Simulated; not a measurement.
## S_i (6-fold void) (−1) in a 56-atom cell of MgSc2S4 (Fd-3m)

How does the lattice of MgSc2S4 (Fd-3m) respond to S_i (6-fold void) at charge −1, and which states lie at the filling edge? The model is a cell of 56 host atoms with 1 S put in.

Program: an electronic-structure code. Level of theory: plane-wave PAW DFT, PBEsol; relaxation and single points of a defect supercell at fixed charge in a uniform background. Results are calculated unless marked as measured.

**1. Set-up**

The cell holds 57 atoms: 8 Mg, 16 Sc and 33 S. Its edges and angles: a = 10.581 Å, b = 10.581 Å, c = 10.581 Å, α = 90.0°, β = 90.0°, γ = 90.0°. It derives from MgSc2S4 (space group Fd-3m). Nearest the centre at fractional (0.250, 0.250, 0.008): S57 at 0.00 Å, S49 at 2.30 Å, S29 at 2.30 Å, S25 at 2.30 Å, S53 at 2.30 Å, Sc21 at 2.34 Å, Sc17 at 2.34 Å, Mg5 at 2.56 Å. The cell carries charge −1.

Known beforehand: the electronic dielectric constant, 6.61, and the static one, 15.67, from a response run on this crystal (DFPT, PBEsol) at that run's own cell.

The cell's shortest repeat is 10.6 Å.

The run is spin-polarised, with the moment locked to 1 μB.

**2. Geometry, PBEsol**

Each atom starts 0.05 Å or so off its site in a random direction: a symmetric start keeps its symmetry, and would miss off-centre moves and Jahn–Teller distortions. Forces are taken at one point at (¼, ¼, ¼). The cell holds 1 electron more than the neutral one, with a uniform background that keeps it neutral on the whole. The electron count is odd, so at least one spin is unpaired; this run locks the moment at 1 μB.

qm1_M1.relax/input.yaml

```yaml
crystal:
  lattice:
    - [10.58071308, 0.0, 0.0]
    - [0.0, 10.58071308, 0.0]
    - [0.0, 0.0, 10.58071308]
  atoms:
    - { symbol: Mg, position: [0.0, 0.0, 0.0] }
    - { symbol: Mg, position: [0.0, 0.5, 0.5] }
    - { symbol: Mg, position: [0.5, 0.0, 0.5] }
    - { symbol: Mg, position: [0.5, 0.5, 0.0] }
    - { symbol: Mg, position: [0.25, 0.25, 0.25] }
    - { symbol: Mg, position: [0.25, 0.75, 0.75] }
    - { symbol: Mg, position: [0.75, 0.25, 0.75] }
    - { symbol: Mg, position: [0.75, 0.75, 0.25] }
    - { symbol: Sc, position: [0.125, 0.125, 0.625] }
    - { symbol: Sc, position: [0.125, 0.625, 0.125] }
    - { symbol: Sc, position: [0.625, 0.125, 0.125] }
    - { symbol: Sc, position: [0.625, 0.625, 0.625] }
    - { symbol: Sc, position: [0.375, 0.375, 0.625] }
    - { symbol: Sc, position: [0.375, 0.875, 0.125] }
    - { symbol: Sc, position: [0.875, 0.375, 0.125] }
    - { symbol: Sc, position: [0.875, 0.875, 0.625] }
    - { symbol: Sc, position: [0.375, 0.125, 0.875] }
    - { symbol: Sc, position: [0.375, 0.625, 0.375] }
    - { symbol: Sc, position: [0.875, 0.125, 0.375] }
    - { symbol: Sc, position: [0.875, 0.625, 0.875] }
    - { symbol: Sc, position: [0.125, 0.375, 0.875] }
    - { symbol: Sc, position: [0.125, 0.875, 0.375] }
    - { symbol: Sc, position: [0.625, 0.375, 0.375] }
    - { symbol: Sc, position: [0.625, 0.875, 0.875] }
    - { symbol: S, position: [0.38308278, 0.11691722, 0.11691722] }
    - { symbol: S, position: [0.38308278, 0.61691722, 0.61691722] }
    - { symbol: S, position: [0.88308278, 0.11691722, 0.61691722] }
    - { symbol: S, position: [0.88308278, 0.61691722, 0.11691722] }
    - { symbol: S, position: [0.36691722, 0.36691722, 0.86691722] }
    - { symbol: S, position: [0.36691722, 0.86691722, 0.36691722] }
    - { symbol: S, position: [0.86691722, 0.36691722, 0.36691722] }
    - { symbol: S, position: [0.86691722, 0.86691722, 0.86691722] }
    - { symbol: S, position: [0.36691722, 0.13308278, 0.63308278] }
    - { symbol: S, position: [0.36691722, 0.63308278, 0.13308278] }
    - { symbol: S, position: [0.86691722, 0.13308278, 0.13308278] }
    - { symbol: S, position: [0.86691722, 0.63308278, 0.63308278] }
    - { symbol: S, position: [0.11691722, 0.11691722, 0.38308278] }
    - { symbol: S, position: [0.11691722, 0.61691722, 0.88308278] }
    - { symbol: S, position: [0.61691722, 0.11691722, 0.88308278] }
    - { symbol: S, position: [0.61691722, 0.61691722, 0.38308278] }
    - { symbol: S, position: [0.38308278, 0.38308278, 0.38308278] }
    - { symbol: S, position: [0.38308278, 0.88308278, 0.88308278] }
    - { symbol: S, position: [0.88308278, 0.38308278, 0.88308278] }
    - { symbol: S, position: [0.88308278, 0.88308278, 0.38308278] }
    - { symbol: S, position: [0.13308278, 0.36691722, 0.63308278] }
    - { symbol: S, position: [0.13308278, 0.86691722, 0.13308278] }
    - { symbol: S, position: [0.63308278, 0.36691722, 0.13308278] }
    - { symbol: S, position: [0.63308278, 0.86691722, 0.63308278] }
    - { symbol: S, position: [0.13308278, 0.13308278, 0.86691722] }
    - { symbol: S, position: [0.13308278, 0.63308278, 0.36691722] }
    - { symbol: S, position: [0.63308278, 0.13308278, 0.36691722] }
    - { symbol: S, position: [0.63308278, 0.63308278, 0.86691722] }
    - { symbol: S, position: [0.11691722, 0.38308278, 0.11691722] }
    - { symbol: S, position: [0.11691722, 0.88308278, 0.61691722] }
    - { symbol: S, position: [0.61691722, 0.38308278, 0.61691722] }
    - { symbol: S, position: [0.61691722, 0.88308278, 0.11691722] }
  supercell: [1, 1, 1]
  defects: [{ interstitial: { symbol: S, position: [0.25, 0.25, 0.007651] } }]
total_charge: -1
basis:
  ecutwfc: 420
  xc_grid: 2
hamiltonian:
  xc: pbesol
kpoints:
  mp_grid: { grid: [1, 1, 1], shift: [0.25, 0.25, 0.25] }
magnetization:
  spin_polarized: true
  initial_magnetization: 1
  spin_locking: { lock_magnetization: hard }
scf:
  occupations: { method: fixed }
  max_iter: 100
output:
  forces: true
  charged_corrections: { epsilon: 6.61, static_epsilon: 15.67 }
relax:
  f_tol: 0.02
  max_steps: 80
  random_displacement: { amplitude: 0.05, seed: 3832 }
checkpoint:
  write: "../qm1_M1.relax.run"
  compress: false
  write_wavefunctions: true
  write_every: 100000
```

Run with:

```console
$ dft run input.yaml --threads 4 --pin off --max-ram 14131MiB --backend cpu --events-out ev --progress --plain --runs-dir out
```

Numbers of over 12 decimals in the logs are rounded to 6 here.

Log:

```text
[... repeated set-up lines and file paths are left out, and long positions are rounded to six places ...]
Engine: dft, aarch64-unknown-linux-gnu
Pseudopotentials: kind: paw
Pseudopotential: Mg, paw, valence charge 10, recommended cutoff 420 eV (normal), Mg.paw
Pseudopotential: Sc, paw, valence charge 11, recommended cutoff 420 eV (normal), Sc.paw
Pseudopotential: S, paw, valence charge 6, recommended cutoff 420 eV (normal), S.paw
Functional definition: PBEsol
  exchange = pbesol_x
  correlation = pbesol_c
Crystal: 57 atoms, lattice volume = 1184.527 Å³
Basis set: ecut = 420 eV, 23031 PW (Γ), exchange–correlation on 144×144×144 points (8 copies of the dense FFT grid, shifted against one another)
Bands: 285, of which v1, the nominal top of the filled ones, is band 228 counted from 1 (227 counted from 0)
Symmetry: 1 space group operations
k-points: 1
Non-local potential: Mg, projectors of the file, l = 0: 3, l = 1: 2, l = 2: 1
Non-local potential: Sc, projectors of the file, l = 0: 3, l = 1: 2, l = 2: 3, l = 3: 1
Non-local potential: S, projectors of the file, l = 0: 2, l = 1: 2, l = 2: 2
PAW form: soft (Blöchl's): semilocal exchange-correlation on the pseudo side does not see the compensation charge
PAW frozen core: Mg, regenerated for the run's functional, and the local potential with it (the file was generated under x = pbe(κ = 0.804, μ = 0.219515), c = pbe(β = 0.066725))
PAW frozen core: Sc, regenerated for the run's functional, and the local potential with it (the file was generated under x = pbe(κ = 0.804, μ = 0.219515), c = pbe(β = 0.066725))
PAW frozen core: S, regenerated for the run's functional, and the local potential with it (the file was generated under x = pbe(κ = 0.804, μ = 0.219515), c = pbe(β = 0.066725))
PAW one-centre angular grid: Mg, 110 points (default); XC on 64 Gauss nodes
PAW one-centre angular grid: Sc, 590 points (default); XC on 64 Gauss nodes
PAW one-centre angular grid: S, 110 points (default); XC on 64 Gauss nodes
Initial density: superposition of atomic densities (chi_scale 0.1, normalization cell, long waves kept (reshape's long-wave potential 0.13 eV rms))
Starting moments: Σ|m| = 1 μB on 57 of 57 sites
Initial wavefunctions: pseudopotential atomic-orbital guess
Functional: x = pbesol(κ = 0.804, μ = 0.123457), c = pbesol(β = 0.046)
SCF iter   1: F=—  HF=-78378.358957 eV  |F-HF|=—  |Δ(HF+E_count)|=         —  Δρ=2.09e-2 (↑2.09e-2 ↓2.08e-2)  dr2=5.77e1  dr2_m=2.10e-2  M=1.000 μB ∫|m|=1.008 μB  β_m=0.30  ethr=3.10e-3  ⟨swp⟩=4.0  Hψ=1718  notcnv=0  defer=106
preconditioner: auto → Resta (q_TF=auto, 2.326 Å⁻¹)  ε∞=6.9  [insulator: Δε(μ)=0.054 eV  Ē_g=7.232 eV  n_scr=250 (ndim 8)  ℏωp=17.5 eV  f_vac=0.000  ε∞_Penn≈6.9]
spin=Collinear: Resta preconditioning applied to the charge; magnetization (m = ρ↑ − ρ↓) channel mixes plain (no charge-response kernel on spin).
SCF iter   2: F=—  HF=-78371.333493 eV  |F-HF|=—  |Δ(HF+E_count)|=    7.03e0  Δρ=1.29e-2 (↑1.23e-2 ↓1.29e-2)  dr2=1.64e1  dr2_m=1.63e-2  M=1.000 μB ∫|m|=1.011 μB  β_m=0.45  ethr=3.10e-3  ⟨swp⟩=3.5  Hψ=840  notcnv=0  defer=108
SCF iter   3: F=—  HF=-78368.610362 eV  |F-HF|=—  |Δ(HF+E_count)|=    2.72e0  Δρ=6.11e-3 (↑6.11e-3 ↓5.67e-3)  dr2=2.55e0  dr2_m=3.70e-2  M=1.000 μB ∫|m|=1.055 μB  β_m=0.60  ethr=3.10e-3  ⟨swp⟩=3.0  Hψ=814  notcnv=0  defer=107
SCF iter   4: F=—  HF=-78368.323959 eV  |F-HF|=—  |Δ(HF+E_count)|=   2.86e-1  Δρ=1.77e-3 (↑1.75e-3 ↓1.77e-3)  dr2=2.31e-1  dr2_m=6.97e-4  M=1.000 μB ∫|m|=1.093 μB  β_m=0.64  ethr=5.61e-4  ⟨swp⟩=3.0  Hψ=740  notcnv=0  defer=109
SCF iter   5: F=—  HF=-78368.332220 eV  |F-HF|=—  |Δ(HF+E_count)|=   8.26e-3  Δρ=7.59e-4 (↑7.59e-4 ↓7.53e-4)  dr2=4.09e-2  dr2_m=8.08e-5  M=1.000 μB ∫|m|=1.102 μB  β_m=0.77  ethr=5.08e-5  ⟨swp⟩=3.0  Hψ=846  notcnv=0  defer=111
SCF iter   6: F=—  HF=-78368.352066 eV  |F-HF|=—  |Δ(HF+E_count)|=   1.98e-2  Δρ=2.70e-4 (↑2.66e-4 ↓2.70e-4)  dr2=5.66e-3  dr2_m=7.18e-6  M=1.000 μB ∫|m|=1.102 μB  β_m=0.86  ethr=8.99e-6  ⟨swp⟩=3.0  Hψ=673  notcnv=0  defer=111
SCF iter   7: F=—  HF=-78368.357657 eV  |F-HF|=—  |Δ(HF+E_count)|=   5.59e-3  Δρ=1.29e-4 (↑1.29e-4 ↓1.26e-4)  dr2=1.29e-3  dr2_m=3.16e-6  M=1.000 μB ∫|m|=1.101 μB  β_m=0.87  ethr=1.24e-6  ⟨swp⟩=2.0  Hψ=983  notcnv=0  defer=111
SCF iter   8: F=—  HF=-78368.358416 eV  |F-HF|=—  |Δ(HF+E_count)|=   7.58e-4  Δρ=4.20e-5 (↑4.20e-5 ↓4.07e-5)  dr2=1.24e-4  dr2_m=3.54e-7  M=1.000 μB ∫|m|=1.100 μB  β_m=0.89  ethr=2.84e-7  ⟨swp⟩=3.0  Hψ=883  notcnv=0  defer=111
SCF iter   9: F=—  HF=-78368.358509 eV  |F-HF|=—  |Δ(HF+E_count)|=   9.35e-5  Δρ=1.45e-5 (↑1.45e-5 ↓1.43e-5)  dr2=1.47e-5  dr2_m=9.36e-9  M=1.000 μB ∫|m|=1.100 μB  β_m=0.91  ethr=2.72e-8  ⟨swp⟩=2.0  Hψ=877  notcnv=0  defer=111
SCF iter  10: F=-78368.358517 eV  HF=-78368.358518 eV  |F-HF|=1.17e-6  |Δ(HF+E_count)|=   8.79e-6  Δρ=5.99e-6 (↑5.95e-6 ↓5.99e-6)  dr2=2.71e-6  dr2_m=1.69e-9  M=1.000 μB ∫|m|=1.100 μB  ethr=2.20e-9  ⟨swp⟩=4.0  Hψ=1684  notcnv=0
SCF 1 converged in 10 iterations: F = -78368.358517 eV  dr2 = 2.71e-6
  greatest PAW one-centre occupation: 1.000 electrons in one spin orbital (limit 2), on the Mg atom at site 1 (counted from 0), in its partial waves of l = 0
relax step   1: F+E_penalty+E_count = -78368.35851683 eV  Δ(F+E_penalty+E_count) = +0.000e0 eV  max|allowed force component| = 2.855e0 eV/Å  Δτ_max = 0.0000 Å  (10 SCF iters, dr2 threshold 1.00e-5 eV, accepted)
[... the SCF cycles and remarks between the steps are left out from here to the last step ...]
relax step   2: F+E_penalty+E_count = -78370.67853524 eV  Δ(F+E_penalty+E_count) = -2.320e0 eV  max|allowed force component| = 1.368e0 eV/Å  Δτ_max = 0.1996 Å  (5 SCF iters, dr2 threshold 1.00e-4 eV, accepted)
relax step   3: F+E_penalty+E_count = -78371.54913273 eV  Δ(F+E_penalty+E_count) = -8.706e-1 eV  max|allowed force component| = 3.679e-1 eV/Å  Δτ_max = 0.1949 Å  (5 SCF iters, dr2 threshold 1.00e-4 eV, accepted)
relax step   4: F+E_penalty+E_count = -78371.64272731 eV  Δ(F+E_penalty+E_count) = -9.359e-2 eV  max|allowed force component| = 2.671e-1 eV/Å  Δτ_max = 0.2000 Å  (7 SCF iters, dr2 threshold 9.80e-6 eV, accepted)
relax step   5: F+E_penalty+E_count = -78371.82616422 eV  Δ(F+E_penalty+E_count) = -1.834e-1 eV  max|allowed force component| = 5.978e-1 eV/Å  Δτ_max = 0.2000 Å  (7 SCF iters, dr2 threshold 5.16e-6 eV, accepted)
relax step   6: F+E_penalty+E_count = -78372.00588188 eV  Δ(F+E_penalty+E_count) = -1.797e-1 eV  max|allowed force component| = 5.403e-1 eV/Å  Δτ_max = 0.1950 Å  (6 SCF iters, dr2 threshold 1.00e-4 eV, accepted)
[...]
relax step  12: F+E_penalty+E_count = -78372.66811879 eV  Δ(F+E_penalty+E_count) = -3.694e-2 eV  max|allowed force component| = 2.977e-1 eV/Å  Δτ_max = 0.2000 Å  (8 SCF iters, dr2 threshold 1.08e-6 eV, accepted)
relax step  13: F+E_penalty+E_count = -78372.69746855 eV  Δ(F+E_penalty+E_count) = -2.935e-2 eV  max|allowed force component| = 4.436e-1 eV/Å  Δτ_max = 0.2000 Å  (7 SCF iters, dr2 threshold 5.54e-6 eV, accepted)
relax step  14: F+E_penalty+E_count = -78372.73037812 eV  Δ(F+E_penalty+E_count) = -3.291e-2 eV  max|allowed force component| = 3.427e-1 eV/Å  Δτ_max = 0.1969 Å  (5 SCF iters, dr2 threshold 1.00e-4 eV, accepted)
relax step  15: F+E_penalty+E_count = -78372.82026738 eV  Δ(F+E_penalty+E_count) = -8.989e-2 eV  max|allowed force component| = 1.509e-1 eV/Å  Δτ_max = 0.2000 Å  (6 SCF iters, dr2 threshold 7.01e-5 eV, accepted)
relax step  16: F+E_penalty+E_count = -78372.84236567 eV  Δ(F+E_penalty+E_count) = -2.210e-2 eV  max|allowed force component| = 2.594e-1 eV/Å  Δτ_max = 0.2000 Å  (7 SCF iters, dr2 threshold 4.41e-6 eV, accepted)
relax step  17: F+E_penalty+E_count = -78372.86433983 eV  Δ(F+E_penalty+E_count) = -2.197e-2 eV  max|allowed force component| = 3.634e-1 eV/Å  Δτ_max = 0.0601 Å  (7 SCF iters, dr2 threshold 1.30e-5 eV, accepted)
relax step  18: F+E_penalty+E_count = -78372.89759376 eV  Δ(F+E_penalty+E_count) = -3.325e-2 eV  max|allowed force component| = 4.452e-1 eV/Å  Δτ_max = 0.1946 Å  (7 SCF iters, dr2 threshold 1.00e-4 eV, accepted)
relax step  19: F+E_penalty+E_count = -78372.95145070 eV  Δ(F+E_penalty+E_count) = -5.386e-2 eV  max|allowed force component| = 4.736e-1 eV/Å  Δτ_max = 0.1925 Å  (6 SCF iters, dr2 threshold 1.00e-4 eV, accepted)
relax step  20: F+E_penalty+E_count = -78373.00078787 eV  Δ(F+E_penalty+E_count) = -4.934e-2 eV  max|allowed force component| = 1.838e-1 eV/Å  Δτ_max = 0.1119 Å  (5 SCF iters, dr2 threshold 1.00e-4 eV, accepted)
relax step  21: F+E_penalty+E_count = -78373.01227923 eV  Δ(F+E_penalty+E_count) = -1.149e-2 eV  max|allowed force component| = 6.228e-2 eV/Å  Δτ_max = 0.0413 Å  (6 SCF iters, dr2 threshold 5.09e-6 eV, accepted)
relax step  22: F+E_penalty+E_count = -78373.01416637 eV  Δ(F+E_penalty+E_count) = -1.887e-3 eV  max|allowed force component| = 7.454e-3 eV/Å  Δτ_max = 0.0098 Å  (5 SCF iters, dr2 threshold 4.45e-7 eV, accepted)
iter 1 solved again at ethr=8.78e-11 eV; its pass at ethr=3.10e-3 eV (dr2=4.00e-7 eV) is discarded
SCF iter   1: F=—  HF=-78373.014166 eV  |F-HF|=—  |Δ(HF+E_count)|=         —  Δρ=2.22e-6 (↑2.22e-6 ↓2.16e-6)  dr2=4.00e-7  dr2_m=5.65e-10  M=1.000 μB ∫|m|=1.086 μB  β_m=0.30  ethr=8.78e-11  ⟨swp⟩=1.0  Hψ=1384  notcnv=0  defer=104
SCF iter   2: F=—  HF=-78373.014166 eV  |F-HF|=—  |Δ(HF+E_count)|=   1.16e-8  Δρ=1.62e-6 (↑1.62e-6 ↓1.62e-6)  dr2=2.27e-7  dr2_m=2.30e-10  M=1.000 μB ∫|m|=1.086 μB  β_m=0.65  ethr=8.78e-11  ⟨swp⟩=2.0  Hψ=469  notcnv=0  defer=104
SCF iter   3: F=-78373.014166 eV  HF=-78373.014166 eV  |F-HF|=6.40e-10  |Δ(HF+E_count)|=   5.85e-8  Δρ=6.27e-7 (↑6.27e-7 ↓5.82e-7)  dr2=3.84e-8  dr2_m=5.77e-11  M=1.000 μB ∫|m|=1.086 μB  ethr=2.20e-11  ⟨swp⟩=2.0  Hψ=1403  notcnv=0
SCF 23 converged in 3 iterations: F = -78373.014166 eV  dr2 = 3.84e-8
relax step  23: F+E_penalty+E_count = -78373.01416648 eV  Δ(F+E_penalty+E_count) = -1.143e-7 eV  max|allowed force component| = 7.473e-3 eV/Å  Δτ_max = 0.0000 Å  (3 SCF iters, accepted)
NSCF: frozen V_eff on 1 k-points
the band table was solved once a step of the walk had ended and its energy, with any forces and stress, was formed, with the checks that follow a solve (2449 applications of the Hamiltonian). They found nothing against the state; [...]
SCF converged after 3 iterations
Magnetization: 1.0000 μB (228.0000 up, 227.0000 down)
Absolute magnetization: 1.0864 μB (∫|ρ↑−ρ↓|, with the PAW one-centre terms)
Spin contamination: 0.0004 ħ² per cell (⟨S²⟩ above its minimum at these occupations)
Per-site moments (μB) at R_I (Å): [(0.00513445, 0.991882), (0.00843727, 1.003604), (0.00695046, 1.001096), [... 54 left out ...]
Free energy (F): -78373.014166 eV
Harris-Foulkes:  -78373.014166 eV  (|F-HF|=6.40e-10)
Internal energy: -78373.014166 eV  (E = F + TS)
E sigma→0 (E₀):  -78373.014166 eV
Fermi energy:    7.935372 (↑ 7.935372, ↓ 6.145007) eV
--- Per-component energies (eV) ---
  E_band       = -5723.371539
  E_kinetic    = 8375.300400
  E_local      = -33325.492514  (includes V_loc(G=0)·N_el)
  E_nonlocal   = 3011.346553
  E_hartree    = 11866.815217
  E_xc         = -5107.817686
  E_vxc        = -5307.052848  (∫ρ·V_xc dr)
  E_paw        = -36427.666247  (= ΣΔE_a)
  E_vpaw       = -2211.099446  (= ΣTr[D̂ρ^β])
  E_aug_tail   = 0.000191  (compensation charges beyond the density's cutoff)
  E_ewald      = -26770.079707
  E_core_change = 4.579626  (= ΣΔE_core)
  E_smearing   = -0.000000  (= −TS)
  E_closure    = 0.000000  (closes the sum)
  E_deformation_potential = -13.696681  (in the stress; not in F)
  Σ components = -78373.014166   (vs F -78373.014166, Δ=0.00e0)
--- Forces (eV/Å), atoms counted from 1 ---
  atom   1  Mg    -0.00341834    -0.00465664     0.00016260
  atom   2  Mg     0.00190567    -0.00082508     0.00089068
  [... 1 atom left out ...]
  atom   4  Mg    -0.00077374     0.00033895    -0.00251128
  atom   5  Mg    -0.00154339     0.00240812    -0.00379512
  [... 11 atoms left out ...]
  atom  17  Sc    -0.00218431    -0.00309855     0.00303195
  [... 3 atoms left out ...]
  atom  21  Sc     0.00747299    -0.00332336     0.00241938
  [... 3 atoms left out ...]
  atom  25  S      0.00242987    -0.00380939    -0.00046075
  [... 3 atoms left out ...]
  atom  29  S     -0.00251368     0.00134261     0.00032341
  [... 19 atoms left out ...]
  atom  49  S     -0.00322653    -0.00054641     0.00266783
  [... 3 atoms left out ...]
  atom  53  S      0.00447222     0.00062626     0.00055107
  [... 3 atoms left out ...]
  atom  57  S      0.00438531     0.00630415    -0.00546045
  max |Σ_I F_I| component: 3.19e-5 eV/Å
--- Charged-cell corrections in eV (Makov–Payne, q = -1.000 e, ε = 15.670) ---
  F (periodic)     = -78373.014166  (uncorrected; the corrections below are reported, never added to it)
  E_corr1          = +0.123209  (monopole, q²α_M/2εL)
  F Makov-Payne    = -78372.890957  (F + E_corr1; no measured alignment; for a localised charge, not one spread in a band: unchecked)
  no potential alignment in this run, which stands beside a crystal: run the host's input off dft write-host-input, and read the two finished runs by dft place-levels (neither reads a slab, a wire or a sheet, whose cell leaves a vacuum)
--- Band table (eV) ---
  k-point 0 ↑: bands = ["-68.2909", "-68.2908", "-68.2720", "-68.2661", [... 277 left out ...] "10.2922", "10.3227", "10.3507", "10.3755"]
  k-point 0 ↓: bands = ["-68.2884", "-68.2868", "-68.2690", "-68.2624", [... 277 left out ...] "10.3117", "10.3424", "10.3727", "10.3992"]
--- Relaxed structure (23 steps of the walk, 23 accepted, 0 SCFs on fresh bases) ---
  F+E_penalty+E_count = -78373.01416648 eV   max|allowed force component| = 7.473e-3 eV/Å
  atoms:
    - { symbol: Mg, position: [-0.009208, -0.007468, 0.013463] }
    - { symbol: Mg, position: [0.002515, 0.500662, 0.504245] }
    [... 1 atom left out ...]
    - { symbol: Mg, position: [0.502235, 0.503072, 0.000294] }
    - { symbol: Mg, position: [0.254904, 0.253064, 0.246444] }
    [... 11 atoms left out ...]
    - { symbol: Sc, position: [0.362045, 0.122644, 0.881168] }
    [... 3 atoms left out ...]
    - { symbol: Sc, position: [0.129156, 0.398184, 0.877667] }
    [... 3 atoms left out ...]
    - { symbol: S, position: [0.392189, 0.115305, 0.125345] }
    [... 3 atoms left out ...]
    - { symbol: S, position: [0.370528, 0.369432, 0.868007] }
    [... 19 atoms left out ...]
    - { symbol: S, position: [0.140037, 0.036022, 0.828017] }
    [... 3 atoms left out ...]
    - { symbol: S, position: [0.119266, 0.394723, 0.123086] }
    [... 3 atoms left out ...]
    - { symbol: S, position: [0.137224, 0.177932, -0.031316] }
```

The job ended after 7.8 min (4 threads of Arm Neoverse V2, shared host; peak memory 3.5 GiB; 31 min of CPU time).

(Part 1 of 2 ends here.)

[Logs are printed without paths, hosts, clocks, repeated set-up lines and the standing remarks that a program may print on its own settings, such as how far it seeks lower states.]

[Hosts, paths, dates, database ids (printed as entryN), source tags and the programs' standing remarks are cut or masked in the printed files.]

[A defect's name tells the site on which it was built; relaxed atoms can leave that site.]

[For some hosts the program warned that the k-mesh of the response run may be too coarse for force constants and the static dielectric constant; such warnings are not shown here.]
